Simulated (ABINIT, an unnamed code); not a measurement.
# TlBr (Pm-3m): bands and cutoff in G0W0 with ABINIT, part 2 of 2

Aim: raise bands and screening cutoff together for TlBr (Pm-3m) and follow gap.

ABINIT 10.8.3.22 (patched build); PBE and many-body steps on it, plane waves. Known limits of the many-body steps: not at the basis limit; exchange with frozen shells missing; no spin-orbit coupling; coarse k mesh.

So far. Step 3 (Screening, 2×2×2 mesh, 22 bands, screening to 62.6 eV): Local fields lower ε∞ by 12 %. On a Γ-centred mesh this coarse the value itself is usually too large, while a short band sum pulls it down. Step 4 (22 bands, 62.6 eV): The gap on the mesh goes from 1.86 eV to 2.22 eV, a correction of +0.35 eV.

## 6. 51 bands, 114.3 eV

This step: G0W0 on PBE, plane waves, norm-conserving pseudopotentials.

Contents of run.abi:

```
acell 3*1.0 Angstrom
rprim 
  3.980000000000 0.000000000000 0.000000000000
  0.000000000000 3.980000000000 0.000000000000
  0.000000000000 0.000000000000 3.980000000000
ntypat 2
znucl 81 35
natom 2
typat 1 2
xred 
  0.000000000000 0.000000000000 0.000000000000
  0.500000000000 0.500000000000 0.500000000000
pp_dirpath "pseudos"
pseudos "Tl.upf, Br.upf"
ecut 27
ngkpt 2 2 2
nshiftk 1
shiftk 0 0 0
kptopt 1
chksymbreak 0
istwfk *1
occopt 1
irdwfk 1
optdriver 4
nband 51
gwcalctyp 0
ecutsigx 27
symsigma 1
nkptgw 2
kptgw 
  0.5000000000 0.0000000000 0.0000000000
  0.0000000000 0.0000000000 0.0000000000
bdgw 
  8 13
  8 12
ecuteps 4.2
irdscr 1
ppmodel 1
indata_prefix "in"
outdata_prefix "out"
tmpdata_prefix "tmp"
```

Command:

```console
$ abinit run.abi > log
```

Numbers of over 12 decimals in the logs are rounded to 6 here.

Log:

```text
.Version 10.8.3.22 of ABINIT. v10.8.2 released Aug 2026.

 Symmetries : space group Pm -3 m (#221); Bravais cP (primitive cubic)
[... echo of the input left out ...]
== DATASET  1 ==================================================================
-   mpi_nproc: 1, omp_nthreads: -1 (-1 if OMP is not activated)

--- !DatasetInfo
iteration_state: {dtset: 1, }
dimensions: {natom: 2, nkpt: 4, mband: 51, nsppol: 1, nspinor: 1, nspden: 1, mpw: 2897, }
cutoff_energies: {ecut:  27.0, pawecutdg:  -1.0, }
electrons: {nelect:   2.00000000E+01, charge:   0.00000000E+00, occopt:   1.00000000E+00, tsmear:   1.00000000E-02, }

 SIGMA: Calculation of the GW corrections

 Based on a program developped by R.W. Godby, V. Olevano, G. Onida, and L. Reining.
 Incorporated in ABINIT by V. Olevano, G.-M. Rignanese, and M. Torrent.
.Using double precision arithmetic ; gwpc =  8

[... cell and pseudopotentials left out ...]
--------------------------------------------------------------------------------

 ==== K-mesh for the wavefunctions ====
 Number of points in the irreducible wedge :     4
[... list of points left out ...]
 Together with 48 symmetry operations and time-reversal symmetry
 yields     8 points in the full Brillouin Zone.

 ==== Q-mesh for screening function ====
 Number of points in the irreducible wedge :     4
[... list of points left out ...]
 Together with 48 symmetry operations and time-reversal symmetry
 yields     8 points in the full Brillouin Zone.

 vcoul_init : cutoff-mode = AUXILIARY_FUNCTION
 q-points for optical limit:   1
     1)      0.000010    0.000020    0.000030
 setmesh: FFT mesh size selected  =    36x   36x   36
          total number of points  =        46656

 Number of electrons calculated from density =   20.0000; Expected =   20.0000
[...]
number of omega for Sigma on real axis              0
 max omega for Sigma on real axis  [eV]           0.00
 zcut for avoiding poles [eV]                     0.10

 EPSILON^-1 parameters (SCR file):
 dimension of the eps^-1 matrix on file            179
 dimension of the eps^-1 matrix used               179
 number of plane-waves for wavefunctions          2897
 number of bands                                    51
 number of q-points in IBZ                           4
 number of frequencies                               2
 number of real frequencies                          1
 number of imag frequencies                          1

 matrix elements of self-energy operator (all in [eV])

 Perturbative Calculation

--- !SelfEnergy_ee
iteration_state: {dtset: 1, }
kpoint     : [   0.500,    0.000,    0.000, ]
spin       : 1
KS_gap     :    1.863
QP_gap     :    2.329
Delta_QP_KS:    0.466
data: !SigmaeeData |
     Band     E0 <VxcDFT>   SigX SigC(E0)      Z dSigC/dE  Sig(E)    E-E0       E
        8   1.391 -13.101 -16.613   3.283   0.781  -0.281 -13.279  -0.178   1.213
        9   1.391 -13.101 -16.613   3.283   0.781  -0.281 -13.279  -0.178   1.213
       10   2.190 -13.375 -15.870   2.209   0.793  -0.262 -13.601  -0.226   1.964
[...]
--- !SelfEnergy_ee
iteration_state: {dtset: 1, }
kpoint     : [   0.000,    0.000,    0.000, ]
spin       : 1
KS_gap     :    8.318
QP_gap     :    9.145
Delta_QP_KS:    0.827
data: !SigmaeeData |
     Band     E0 <VxcDFT>   SigX SigC(E0)      Z dSigC/dE  Sig(E)    E-E0       E
[...]
11   9.211  -7.982  -3.334  -3.988   0.812  -0.231  -7.446   0.536   9.747
       12   9.211  -7.982  -3.334  -3.988   0.812  -0.231  -7.446   0.536   9.747

== END DATASET(S) ==============================================================
================================================================================

 -outvars: echo values of variables after computation  --------
           etotal      0.0000000000E+00
            nband          51
             nkpt           4
          spgroup         221
 [... the other variables as echoed above ...]

 Calculation completed.
```

This step gave:

| Property | Result |
| --- | --- |
| G0W0 gap on the points computed | 2.330 eV |
| starting gap on the mesh | 1.863 eV |
| k of the valence top | 0.5, 0, 0 |
| k of the conduction bottom | 0.5, 0, 0 |
| Z at the valence top | 0.793 |
| Z at the conduction bottom | 0.815 |
| least direct G0W0 gap on the computed points | 2.330 eV |

Against G0W0 in ABINIT (2×2×2 mesh, 22 bands, screening to 62.6 eV, Godby-Needs plasmon pole), the gap moves by +0.112 eV.

## 7. Screening, 2×2×2 mesh, 112 bands, screening to 176.9 eV

This step: RPA screening on PBE, plane waves, norm-conserving pseudopotentials.

Changes to run.abi since step 6:

```diff
@@ -23,17 +23,8 @@
 irdwfk 1
-optdriver 4
-nband 51
-gwcalctyp 0
-ecutsigx 27
-symsigma 1
-nkptgw 2
-kptgw 
-  0.5000000000 0.0000000000 0.0000000000
-  0.0000000000 0.0000000000 0.0000000000
-bdgw 
-  8 13
-  8 12
-ecuteps 4.2
-irdscr 1
-ppmodel 1
+optdriver 3
+nband 112
+ecuteps 6.5
+inclvkb 2
+awtr 1
+symchi 1
 indata_prefix "in"
```

Command:

```console
$ abinit run.abi > log
```

Log:

```text
.Version 10.8.3.22 of ABINIT. v10.8.2 released Aug 2026.

 Symmetries : space group Pm -3 m (#221); Bravais cP (primitive cubic)
[... echo of the input left out ...]
== DATASET  1 ==================================================================
-   mpi_nproc: 1, omp_nthreads: -1 (-1 if OMP is not activated)

--- !DatasetInfo
iteration_state: {dtset: 1, }
dimensions: {natom: 2, nkpt: 4, mband: 112, nsppol: 1, nspinor: 1, nspden: 1, mpw: 2897, }
cutoff_energies: {ecut:  27.0, pawecutdg:  -1.0, }
[...]
--------------------------------------------------------------------------------
[... chi0 elements left out ...]
 For q-point:  0.000010 0.000020 0.000030
  dielectric constant =  16.0198
  dielectric constant without local fields =  18.2046

  Average fulfillment of the sum rule on Im[epsilon] for q-point    1 :     95.77  [%]
[... wings left out ...]
  q-point number  2        q = ( 0.500000, 0.000000, 0.000000) [r.l.u.]
--------------------------------------------------------------------------------
[... chi0 elements left out ...]
  Average fulfillment of the sum rule on Im[epsilon] for q-point    2 :    113.44  [%]

 [... 2 further q-points ...]
```

This step gave:

| Quantity | Value |
| --- | --- |
| ε∞ with local fields, on this mesh, along the program's q direction | 16.02 |
| the same without local fields | 18.20 |
| plasma frequency | 20.91 eV |
| plane waves in the screening matrix | 341 |

## 8. 112 bands, 176.9 eV

This step: G0W0 on PBE, plane waves, norm-conserving pseudopotentials.

Changes to run.abi since step 7:

```diff
@@ -23,8 +23,17 @@
 irdwfk 1
-optdriver 3
+optdriver 4
 nband 112
+gwcalctyp 0
+ecutsigx 27
+symsigma 1
+nkptgw 2
+kptgw 
+  0.5000000000 0.0000000000 0.0000000000
+  0.0000000000 0.0000000000 0.0000000000
+bdgw 
+  8 13
+  8 12
 ecuteps 6.5
-inclvkb 2
-awtr 1
-symchi 1
+irdscr 1
+ppmodel 1
 indata_prefix "in"
```

Command:

```console
$ abinit run.abi > log
```

Log:

```text
.Version 10.8.3.22 of ABINIT. v10.8.2 released Aug 2026.

 Symmetries : space group Pm -3 m (#221); Bravais cP (primitive cubic)
[... echo of the input left out ...]
== DATASET  1 ==================================================================
-   mpi_nproc: 1, omp_nthreads: -1 (-1 if OMP is not activated)

--- !DatasetInfo
iteration_state: {dtset: 1, }
dimensions: {natom: 2, nkpt: 4, mband: 112, nsppol: 1, nspinor: 1, nspden: 1, mpw: 2897, }
cutoff_energies: {ecut:  27.0, pawecutdg:  -1.0, }
[...]
Band     E0 <VxcDFT>   SigX SigC(E0)      Z dSigC/dE  Sig(E)    E-E0       E
[...]
11   9.211  -7.982  -3.334  -4.234   0.811  -0.233  -7.646   0.336   9.546
       12   9.211  -7.982  -3.334  -4.234   0.811  -0.233  -7.646   0.336   9.546

== END DATASET(S) ==============================================================
================================================================================

 -outvars: echo values of variables after computation  --------
           etotal      0.0000000000E+00
            nband         112
             nkpt           4
          spgroup         221
 [... the other variables as echoed above ...]

 Calculation completed.
```

This step gave:

| Property | Result |
| --- | --- |
| G0W0 gap on the points computed | 2.496 eV |
| starting gap on the mesh | 1.863 eV |
| k of the valence top | 0.5, 0, 0 |
| k of the conduction bottom | 0.5, 0, 0 |
| least direct G0W0 gap on the computed points | 2.496 eV |

Against G0W0 in ABINIT (2×2×2 mesh, 51 bands, screening to 114.3 eV, Godby-Needs plasmon pole), the gap moves by +0.166 eV.

## 9. The runs together

```
                run   mesh  bands  screening cutoff (eV)  DFT gap (eV)  gap on the mesh (eV)  direct (eV)  ε∞ used
  22 bands, 62.6 eV  2×2×2     22                   62.6         1.863                 2.218        2.218    15.92
 51 bands, 114.3 eV  2×2×2     51                  114.3         1.863                 2.330        2.330    15.96
112 bands, 176.9 eV  2×2×2    112                  176.9         1.863                 2.496        2.496    16.02
```

## 10. Results

```
22 bands, 62.6 eV   : 2.218 eV
51 bands, 114.3 eV  : 2.330 eV
112 bands, 176.9 eV : 2.496 eV
known limits        : not at the basis limit; exchange with frozen shells missing; no spin-orbit coupling; coarse k mesh
```

In words: From the first rung to the last the gap moves by +0.28 eV. The steps are not yet shrinking, so no limit is drawn. In the G0W0 runs levels were corrected at 2 k points alone, so a gap called «on the mesh» is the least over those, and an edge elsewhere would be missed. The 2×2×2 mesh is coarse for this cell, which bears on the long-range parts of exchange and screening. Where an edge is built on 6p states of lead, bismuth or thallium, scalar-relativistic gaps usually stand too wide, by a few tenths to over one eV. The norm-conserving file of at least one element keeps a d shell over frozen s and p shells of the same row. Exchange with those shells is missing from the self-energy, an error of 0.3 to 0.9 eV in cases checked, whose sign depends on which edge lies on those atoms. The many-body steps are scalar-relativistic: spin-orbit coupling is not in them.

[Paths, hosts, dates, memory and timing lines, banners, echoed tables and standing remarks are left out of the program output.]

[Logs are printed without paths, hosts, clocks, repeated set-up lines and the standing remarks that a program may print on its own settings, such as how far it seeks lower states.]

[Runs of the session that timed out or met a known fault of the program may be left out.]

[Hosts, paths, dates, database ids (printed as entryN), source tags and the programs' standing remarks are cut or masked in the printed files.]

[G0W0 gaps are taken among the corrected bands and points alone; a level outside them can change the order at an edge.]

[Where the unnamed code stands beside ABINIT at settings called matched, ABINIT's density can come from a denser mesh and the files from another edition; pairs whose starting gaps differed by over 0.03 eV were left out, so agreement reads better than it is.]
